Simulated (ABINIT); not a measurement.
# AlP (F-43m): a self-consistent loop beyond G0W0, cycle by cycle, part 2 of 3

How far does self-consistency move the gap of AlP (F-43m)?

ABINIT 10.8.3; LDA and many-body steps on it, plane waves. Known limits of the many-body steps: not at the basis limit; coarse k mesh.

So far. Step 5 (evGW0, cycle 1): Against G0W0 in ABINIT (4×4×4 mesh, 201 bands, screening to 244.9 eV, Godby-Needs plasmon pole), the gap moves by +0.298 eV. This first cycle still uses the starting levels; it takes the full correction, at all points of the mesh, and its linearised value is 2.442 eV. Step 6 (evGW0, cycle 2): Against the cycle before, the gap moves by −0.159 eV.

## 7. evGW0, cycle 3

Level of this step: evGW0 on LDA, plane waves, norm-conserving pseudopotentials (ABINIT).

Input file run.abi:

```
acell 3*1.0 Angstrom
rprim 
  -0.000000000000 2.736483713000 2.736483713000
  2.736483713000 -0.000000000000 2.736483713000
  2.736483713000 2.736483713000 -0.000000000000
ntypat 2
znucl 13 15
natom 2
typat 1 2
xred 
  0.000000000000 0.000000000000 0.000000000000
  0.750000000000 0.750000000000 0.750000000000
pp_dirpath "pseudos"
pseudos "Al.upf, P.upf"
ecut 18
ngkpt 4 4 4
nshiftk 1
shiftk 0 0 0
kptopt 1
chksymbreak 0
istwfk *1
occopt 1
irdwfk 1
optdriver 4
nband 201
gwcalctyp 10
ecutsigx 18
symsigma 1
nkptgw 8
kptgw 
  0.0000000000 0.0000000000 0.0000000000
  0.2500000000 0.0000000000 0.0000000000
  0.5000000000 0.0000000000 0.0000000000
  0.2500000000 0.2500000000 0.0000000000
  0.5000000000 0.2500000000 0.0000000000
  -0.2500000000 0.2500000000 0.0000000000
  0.5000000000 0.5000000000 0.0000000000
  -0.2500000000 0.5000000000 0.2500000000
bdgw 
  1 8
  1 8
  1 8
  1 8
  1 8
  1 8
  1 8
  1 8
ecuteps 9
irdscr 1
ppmodel 1
irdqps 1
indata_prefix "in"
outdata_prefix "out"
tmpdata_prefix "tmp"
```

On the command line:

```bash
$ OMP_NUM_THREADS=1 mpirun -n 4 abinit run.abi > log
```

What it wrote:

```text
.Version 10.8.3 of ABINIT. v10.8.2 released Aug 2026.

 Symmetries : space group F-4 3 m (#216); Bravais cF (face-center cubic)
[... echo of the input left out ...]
== DATASET  1 ==================================================================
-   mpi_nproc: 4, omp_nthreads: 1 (-1 if OMP is not activated)

--- !DatasetInfo
iteration_state: {dtset: 1, }
dimensions: {natom: 2, nkpt: 8, mband: 201, nsppol: 1, nspinor: 1, nspden: 1, mpw: 1036, }
cutoff_energies: {ecut:  18.0, pawecutdg:  -1.0, }
[...]
.  kptgw no:  3; Maximum DeltaE = (   0.062   0.011) for band index:  1
[...]
.  kptgw no:  7; Maximum DeltaE = (   0.079  -0.004) for band index:  1
.  kptgw no:  8; Maximum DeltaE = (   0.058   0.007) for band index:  1

== END DATASET(S) ==============================================================
================================================================================

 -outvars: echo values of variables after computation  --------
           etotal      0.0000000000E+00
            nband         201
             nkpt           8
          spgroup         216
 [... the other variables as echoed above ...]

 Calculation completed.
```

Wall time 4.6 min (4 MPI ranks of Arm Neoverse V2, shared host); peak memory 0.93 GiB.

This step gave:

```
quasiparticle gap on the mesh                         : 2.603 eV
gap of the density functional on the mesh             : 1.463 eV
k of the valence top                                  : 0, 0, 0
k of the conduction bottom                            : 0.5, 0.5, 0
least direct quasiparticle gap on the computed points : 4.158 eV
```

Against the cycle before, the gap moves by +0.022 eV.

## 8. evGW0, cycle 4

run.abi is that of step 7.

What it wrote:

```text
.Version 10.8.3 of ABINIT. v10.8.2 released Aug 2026.

 Symmetries : space group F-4 3 m (#216); Bravais cF (face-center cubic)
[... echo of the input left out ...]
== DATASET  1 ==================================================================
-   mpi_nproc: 4, omp_nthreads: 1 (-1 if OMP is not activated)

--- !DatasetInfo
iteration_state: {dtset: 1, }
dimensions: {natom: 2, nkpt: 8, mband: 201, nsppol: 1, nspinor: 1, nspden: 1, mpw: 1036, }
cutoff_energies: {ecut:  18.0, pawecutdg:  -1.0, }
[...]
.  kptgw no:  3; Maximum DeltaE = (  -0.013  -0.004) for band index:  1
[...]
.  kptgw no:  7; Maximum DeltaE = (  -0.011  -0.032) for band index:  1
.  kptgw no:  8; Maximum DeltaE = (  -0.032   0.005) for band index:  1

== END DATASET(S) ==============================================================
================================================================================

 -outvars: echo values of variables after computation  --------
           etotal      0.0000000000E+00
            nband         201
             nkpt           8
          spgroup         216
 [... the other variables as echoed above ...]

 Calculation completed.
```

The job ended after 4.6 min (4 MPI ranks; peak memory 0.93 GiB).

This step gave:

- quasiparticle gap on the mesh: 2.599 eV
- gap of the density functional on the mesh: 1.463 eV
- k of the valence top: 0, 0, 0
- k of the conduction bottom: 0.5, 0.5, 0
- least direct quasiparticle gap on the computed points: 4.154 eV

Against the cycle before, the gap moves by −0.004 eV.

## 9. Screening, 4×4×4 mesh, 201 bands, screening to 244.9 eV

This step: RPA screening on LDA, plane waves, norm-conserving pseudopotentials.

Input file run.abi:

```
acell 3*1.0 Angstrom
rprim 
  -0.000000000000 2.736483713000 2.736483713000
  2.736483713000 -0.000000000000 2.736483713000
  2.736483713000 2.736483713000 -0.000000000000
ntypat 2
znucl 13 15
natom 2
typat 1 2
xred 
  0.000000000000 0.000000000000 0.000000000000
  0.750000000000 0.750000000000 0.750000000000
pp_dirpath "pseudos"
pseudos "Al.upf, P.upf"
ecut 18
ngkpt 4 4 4
nshiftk 1
shiftk 0 0 0
kptopt 1
chksymbreak 0
istwfk *1
occopt 1
irdwfk 1
optdriver 3
nband 201
ecuteps 9
inclvkb 2
awtr 1
symchi 1
gwcalctyp 10
mbpt_sciss 1.175 eV
nqptdm 1
qptdm 
  0 0 0
indata_prefix "in"
outdata_prefix "out"
tmpdata_prefix "tmp"
```

What it wrote:

```text
.Version 10.8.3 of ABINIT. v10.8.2 released Aug 2026.

 Symmetries : space group F-4 3 m (#216); Bravais cF (face-center cubic)
[... echo of the input left out ...]
== DATASET  1 ==================================================================
-   mpi_nproc: 4, omp_nthreads: 1 (-1 if OMP is not activated)

--- !DatasetInfo
iteration_state: {dtset: 1, }
dimensions: {natom: 2, nkpt: 8, mband: 201, nsppol: 1, nspinor: 1, nspden: 1, mpw: 1036, }
cutoff_energies: {ecut:  18.0, pawecutdg:  -1.0, }
electrons: {nelect:   8.00000000E+00, charge:   0.00000000E+00, occopt:   1.00000000E+00, tsmear:   1.00000000E-02, }

 SCREENING: Calculation of the susceptibility and dielectric matrices

 Based on a program developped by R.W. Godby, V. Olevano, G. Onida, and L. Reining.
 Incorporated in ABINIT by V. Olevano, G.-M. Rignanese, and M. Torrent.
.Using double precision arithmetic ; gwpc =  8

[... cell and pseudopotentials left out ...]
--------------------------------------------------------------------------------

 ==== K-mesh for the wavefunctions ====
 Number of points in the irreducible wedge :     8
[... list of points left out ...]
 Together with 24 symmetry operations and time-reversal symmetry
 yields    64 points in the full Brillouin Zone.

 ==== Q-mesh for the screening function ====
 Number of points in the irreducible wedge :     8
[... list of points left out ...]
 Together with 24 symmetry operations and time-reversal symmetry
 yields    64 points in the full Brillouin Zone.

 setmesh: FFT mesh size selected  =    24x   24x   24
          total number of points  =        13824

 vcoul_init : cutoff-mode = AUXILIARY_FUNCTION
 q-points for optical limit:   1
     1)      0.000010    0.000020    0.000030

 Dielectric matrix will be calculated only for some
 selected q points provided by the user through the input variables
 nqptdm and qptdm

- screening: taking advantage of time-reversal symmetry
- Maximum band index for partially occupied states nbvw = 4
- Remaining bands to be divided among processors   nbcw = 197
- Number of bands treated by each node ~49

 rdqps: reading QP wavefunctions of the previous step
        looking for file in_QPS
 file not found, 1st iteration initialized with KS eigenelements

 screening : performing a first self-consistency
 update of the energies in W by a scissor operator
 applying a scissor operator of [eV] :   1.175

 Number of electrons calculated from density =    8.0000; Expected =    8.0000
 average of density, n =  0.028926
 r_s =    2.0209
 omega_plasma =   16.4058 [eV]

 calculating chi0 at frequencies [eV] :
  1    0.000000E+00    0.000000E+00
  2    0.000000E+00    1.640582E+01

--------------------------------------------------------------------------------
  q-point number  1        q = ( 0.000000, 0.000000, 0.000000) [r.l.u.]
--------------------------------------------------------------------------------
[... chi0 elements left out ...]
 For q-point:  0.000010 0.000020 0.000030
  dielectric constant =   9.3875
  dielectric constant without local fields =  10.4892

  Average fulfillment of the sum rule on Im[epsilon] for q-point    1 :     96.97  [%]
[... wings left out ...]
== END DATASET(S) ==============================================================
================================================================================

 -outvars: echo values of variables after computation  --------
           etotal      0.0000000000E+00
            nband         201
             nkpt           8
          spgroup         216
 [... the other variables as echoed above ...]

 Calculation completed.
```

Run time: 3.4 s. Hardware: 4 MPI ranks; peak memory 0.6 GiB.

Numbers from this step:

```yaml
eps_infinity_with_local_fields_on_this_mesh_along_the_program_s_q_direction: 9.387
the_same_without_local_fields: 10.49
plasma_frequency: 16.41 eV
plane_waves_in_the_screening_matrix: 339
```

This screening uses the functional's bands under a rigid shift, the mean opening of the cycle before.

## 10. Screening, 4×4×4 mesh, 201 bands, screening to 244.9 eV

This step: RPA screening on LDA from quasiparticle energies, plane waves, norm-conserving pseudopotentials.

run.abi: that of step 9 with these lines changed.

```diff
@@ -29,7 +29,13 @@
 symchi 1
+irdqps 1
 gwcalctyp 10
-mbpt_sciss 1.175 eV
-nqptdm 1
+nqptdm 7
 qptdm 
-  0 0 0
+  0.2500000000 0.0000000000 0.0000000000
+  0.5000000000 0.0000000000 0.0000000000
+  0.2500000000 0.2500000000 0.0000000000
+  0.5000000000 0.2500000000 0.0000000000
+  -0.2500000000 0.2500000000 0.0000000000
+  0.5000000000 0.5000000000 0.0000000000
+  -0.2500000000 0.5000000000 0.2500000000
 indata_prefix "in"
```

Input file mrgscr.stdin:

```
2
merged
q0_SCR
out_SCR
1
```

On the command line:

```bash
$ OMP_NUM_THREADS=1 mpirun -n 4 abinit run.abi > log; mrgscr < mrgscr.stdin
```

What it wrote:

```text
.Version 10.8.3 of ABINIT. v10.8.2 released Aug 2026.

 Symmetries : space group F-4 3 m (#216); Bravais cF (face-center cubic)
[... echo of the input left out ...]
== DATASET  1 ==================================================================
-   mpi_nproc: 4, omp_nthreads: 1 (-1 if OMP is not activated)

--- !DatasetInfo
iteration_state: {dtset: 1, }
dimensions: {natom: 2, nkpt: 8, mband: 201, nsppol: 1, nspinor: 1, nspden: 1, mpw: 1036, }
cutoff_energies: {ecut:  18.0, pawecutdg:  -1.0, }
[...]
q-point number  1        q = ( 0.250000, 0.000000, 0.000000) [r.l.u.]
--------------------------------------------------------------------------------
[... chi0 elements left out ...]
  Average fulfillment of the sum rule on Im[epsilon] for q-point    2 :    104.01  [%]

--------------------------------------------------------------------------------
  q-point number  2        q = ( 0.500000, 0.000000, 0.000000) [r.l.u.]
--------------------------------------------------------------------------------
[... chi0 elements left out ...]
  Average fulfillment of the sum rule on Im[epsilon] for q-point    3 :     99.45  [%]

 [... 5 further q-points ...]
```

It took 16 s on 4 MPI ranks; peak memory 0.67 GiB.

This step gave:

* plasma frequency: 16.41 eV
* plane waves in the screening matrix: 339

This screening reads the quasiparticle levels of the cycle before.

## 11. evGW, cycle 1

This step: evGW on LDA, plane waves, norm-conserving pseudopotentials.

run.abi: that of step 10 with these lines changed.

```diff
@@ -23,12 +23,10 @@
 irdwfk 1
-optdriver 3
+optdriver 4
 nband 201
-ecuteps 9
-inclvkb 2
-awtr 1
-symchi 1
-irdqps 1
 gwcalctyp 10
-nqptdm 7
-qptdm 
+ecutsigx 18
+symsigma 1
+nkptgw 8
+kptgw 
+  0.0000000000 0.0000000000 0.0000000000
   0.2500000000 0.0000000000 0.0000000000
@@ -40,2 +38,15 @@
   -0.2500000000 0.5000000000 0.2500000000
+bdgw 
+  1 8
+  1 8
+  1 8
+  1 8
+  1 8
+  1 8
+  1 8
+  1 8
+ecuteps 9
+irdscr 1
+ppmodel 1
+irdqps 1
 indata_prefix "in"
```

On the command line:

```bash
$ OMP_NUM_THREADS=1 mpirun -n 4 abinit run.abi > log
```

What it wrote:

```text
.Version 10.8.3 of ABINIT. v10.8.2 released Aug 2026.

 Symmetries : space group F-4 3 m (#216); Bravais cF (face-center cubic)
[... echo of the input left out ...]
== DATASET  1 ==================================================================
-   mpi_nproc: 4, omp_nthreads: 1 (-1 if OMP is not activated)

--- !DatasetInfo
iteration_state: {dtset: 1, }
dimensions: {natom: 2, nkpt: 8, mband: 201, nsppol: 1, nspinor: 1, nspden: 1, mpw: 1036, }
cutoff_energies: {ecut:  18.0, pawecutdg:  -1.0, }
[...]
.  kptgw no:  3; Maximum DeltaE = (  -0.274   0.002) for band index:  1
[...]
.  kptgw no:  7; Maximum DeltaE = (  -0.261  -0.013) for band index:  1
.  kptgw no:  8; Maximum DeltaE = (  -0.198  -0.003) for band index:  1

== END DATASET(S) ==============================================================
================================================================================

 -outvars: echo values of variables after computation  --------
           etotal      0.0000000000E+00
            nband         201
             nkpt           8
          spgroup         216
 [... the other variables as echoed above ...]

 Calculation completed.
```

Wall time 4.5 min (4 MPI ranks); peak memory 0.93 GiB.

This step gave:

```
quasiparticle gap on the mesh                         : 2.770 eV
gap of the density functional on the mesh             : 1.463 eV
k of the valence top                                  : 0, 0, 0
k of the conduction bottom                            : 0.5, 0.5, 0
least direct quasiparticle gap on the computed points : 4.344 eV
```

Against G0W0 in ABINIT (4×4×4 mesh, 201 bands, screening to 244.9 eV, Godby-Needs plasmon pole), the gap moves by +0.328 eV.

## 12. Screening, 4×4×4 mesh, 201 bands, screening to 244.9 eV

This step: RPA screening on LDA, plane waves, norm-conserving pseudopotentials.

Input file run.abi:

```
acell 3*1.0 Angstrom
rprim 
  -0.000000000000 2.736483713000 2.736483713000
  2.736483713000 -0.000000000000 2.736483713000
  2.736483713000 2.736483713000 -0.000000000000
ntypat 2
znucl 13 15
natom 2
typat 1 2
xred 
  0.000000000000 0.000000000000 0.000000000000
  0.750000000000 0.750000000000 0.750000000000
pp_dirpath "pseudos"
pseudos "Al.upf, P.upf"
ecut 18
ngkpt 4 4 4
nshiftk 1
shiftk 0 0 0
kptopt 1
chksymbreak 0
istwfk *1
occopt 1
irdwfk 1
optdriver 3
nband 201
ecuteps 9
inclvkb 2
awtr 1
symchi 1
gwcalctyp 10
mbpt_sciss 1.375 eV
nqptdm 1
qptdm 
  0 0 0
indata_prefix "in"
outdata_prefix "out"
tmpdata_prefix "tmp"
```

What it wrote:

```text
.Version 10.8.3 of ABINIT. v10.8.2 released Aug 2026.

 Symmetries : space group F-4 3 m (#216); Bravais cF (face-center cubic)
[... echo of the input left out ...]
== DATASET  1 ==================================================================
-   mpi_nproc: 4, omp_nthreads: 1 (-1 if OMP is not activated)

--- !DatasetInfo
iteration_state: {dtset: 1, }
dimensions: {natom: 2, nkpt: 8, mband: 201, nsppol: 1, nspinor: 1, nspden: 1, mpw: 1036, }
cutoff_energies: {ecut:  18.0, pawecutdg:  -1.0, }
[...]
[... chi0 elements left out ...]
 For q-point:  0.000010 0.000020 0.000030
  dielectric constant =   9.1073
  dielectric constant without local fields =  10.1539

  Average fulfillment of the sum rule on Im[epsilon] for q-point    1 :     97.64  [%]
[... wings left out ...]
== END DATASET(S) ==============================================================
================================================================================

 -outvars: echo values of variables after computation  --------
           etotal      0.0000000000E+00
            nband         201
             nkpt           8
          spgroup         216
 [... the other variables as echoed above ...]

 Calculation completed.
```

It took 3.3 s on 4 MPI ranks; peak memory 0.61 GiB.

This step gave:

```yaml
eps_infinity_with_local_fields_on_this_mesh_along_the_program_s_q_direction: 9.107
the_same_without_local_fields: 10.15
plasma_frequency: 16.41 eV
plane_waves_in_the_screening_matrix: 339
```

This screening uses the functional's bands under a rigid shift, the mean opening of the cycle before.

## 13. Screening, 4×4×4 mesh, 201 bands, screening to 244.9 eV

This step: RPA screening on LDA from quasiparticle energies, plane waves, norm-conserving pseudopotentials.

run.abi: that of step 12 with these lines changed.

```diff
@@ -29,7 +29,13 @@
 symchi 1
+irdqps 1
 gwcalctyp 10
-mbpt_sciss 1.375 eV
-nqptdm 1
+nqptdm 7
 qptdm 
-  0 0 0
+  0.2500000000 0.0000000000 0.0000000000
+  0.5000000000 0.0000000000 0.0000000000
+  0.2500000000 0.2500000000 0.0000000000
+  0.5000000000 0.2500000000 0.0000000000
+  -0.2500000000 0.2500000000 0.0000000000
+  0.5000000000 0.5000000000 0.0000000000
+  -0.2500000000 0.5000000000 0.2500000000
 indata_prefix "in"
```

mrgscr.stdin is that of step 10.

On the command line:

```bash
$ OMP_NUM_THREADS=1 mpirun -n 4 abinit run.abi > log; mrgscr < mrgscr.stdin
```

What it wrote:

```text
.Version 10.8.3 of ABINIT. v10.8.2 released Aug 2026.

 Symmetries : space group F-4 3 m (#216); Bravais cF (face-center cubic)
[... echo of the input left out ...]
== DATASET  1 ==================================================================
-   mpi_nproc: 4, omp_nthreads: 1 (-1 if OMP is not activated)

--- !DatasetInfo
iteration_state: {dtset: 1, }
dimensions: {natom: 2, nkpt: 8, mband: 201, nsppol: 1, nspinor: 1, nspden: 1, mpw: 1036, }
cutoff_energies: {ecut:  18.0, pawecutdg:  -1.0, }
[...]
q-point number  1        q = ( 0.250000, 0.000000, 0.000000) [r.l.u.]
--------------------------------------------------------------------------------
[... chi0 elements left out ...]
  Average fulfillment of the sum rule on Im[epsilon] for q-point    2 :    105.94  [%]

--------------------------------------------------------------------------------
  q-point number  2        q = ( 0.500000, 0.000000, 0.000000) [r.l.u.]
--------------------------------------------------------------------------------
[... chi0 elements left out ...]
  Average fulfillment of the sum rule on Im[epsilon] for q-point    3 :    100.61  [%]

 [... 5 further q-points ...]
```

Elapsed: 16 s, on 4 MPI ranks; peak memory 0.67 GiB; 64 s of CPU time.

Numbers from this step:

| Property | Result |
| --- | --- |
| plasma frequency | 16.41 eV |
| plane waves in the screening matrix | 339 |

This screening reads the quasiparticle levels of the cycle before.

## 14. evGW, cycle 2

This step: evGW on LDA, plane waves, norm-conserving pseudopotentials.

run.abi: that of step 13 with these lines changed.

```diff
@@ -23,12 +23,10 @@
 irdwfk 1
-optdriver 3
+optdriver 4
 nband 201
-ecuteps 9
-inclvkb 2
-awtr 1
-symchi 1
-irdqps 1
 gwcalctyp 10
-nqptdm 7
-qptdm 
+ecutsigx 18
+symsigma 1
+nkptgw 8
+kptgw 
+  0.0000000000 0.0000000000 0.0000000000
   0.2500000000 0.0000000000 0.0000000000
@@ -40,2 +38,15 @@
   -0.2500000000 0.5000000000 0.2500000000
+bdgw 
+  1 8
+  1 8
+  1 8
+  1 8
+  1 8
+  1 8
+  1 8
+  1 8
+ecuteps 9
+irdscr 1
+ppmodel 1
+irdqps 1
 indata_prefix "in"
```

On the command line:

```bash
$ OMP_NUM_THREADS=1 mpirun -n 4 abinit run.abi > log
```

What it wrote:

```text
.Version 10.8.3 of ABINIT. v10.8.2 released Aug 2026.

 Symmetries : space group F-4 3 m (#216); Bravais cF (face-center cubic)
[... echo of the input left out ...]
== DATASET  1 ==================================================================
-   mpi_nproc: 4, omp_nthreads: 1 (-1 if OMP is not activated)

--- !DatasetInfo
iteration_state: {dtset: 1, }
dimensions: {natom: 2, nkpt: 8, mband: 201, nsppol: 1, nspinor: 1, nspden: 1, mpw: 1036, }
cutoff_energies: {ecut:  18.0, pawecutdg:  -1.0, }
[...]
.  kptgw no:  3; Maximum DeltaE = (  -0.015   0.000) for band index:  2
[...]
.  kptgw no:  7; Maximum DeltaE = (   0.046  -0.011) for band index:  1
.  kptgw no:  8; Maximum DeltaE = (  -0.032  -0.004) for band index:  1

== END DATASET(S) ==============================================================
================================================================================

 -outvars: echo values of variables after computation  --------
           etotal      0.0000000000E+00
            nband         201
             nkpt           8
          spgroup         216
 [... the other variables as echoed above ...]

 Calculation completed.
```

Run time: 4.5 min. Hardware: 4 MPI ranks; peak memory 0.93 GiB.

Numbers from this step:

```
quasiparticle gap on the mesh                         : 2.787 eV
gap of the density functional on the mesh             : 1.463 eV
k of the valence top                                  : 0, 0, 0
k of the conduction bottom                            : 0.5, 0.5, 0
least direct quasiparticle gap on the computed points : 4.359 eV
```

Against the cycle before, the gap moves by +0.017 eV.

(Part 2 of 3 ends here.)

[Paths, hosts, dates, memory and timing lines, banners, echoed tables and standing remarks are left out of the program output.]

[Logs are printed without paths, hosts, clocks, repeated set-up lines and the standing remarks that a program may print on its own settings, such as how far it seeks lower states.]

[Runs of the session that timed out or met a known fault of the program may be left out.]

[Hosts, paths, dates, database ids (printed as entryN), source tags and the programs' standing remarks are cut or masked in the printed files.]

[G0W0 gaps are taken among the corrected bands and points alone; a level outside them can change the order at an edge.]

[Where the unnamed code stands beside ABINIT at settings called matched, ABINIT's density can come from a denser mesh and the files from another edition; pairs whose starting gaps differed by over 0.03 eV were left out, so agreement reads better than it is.]
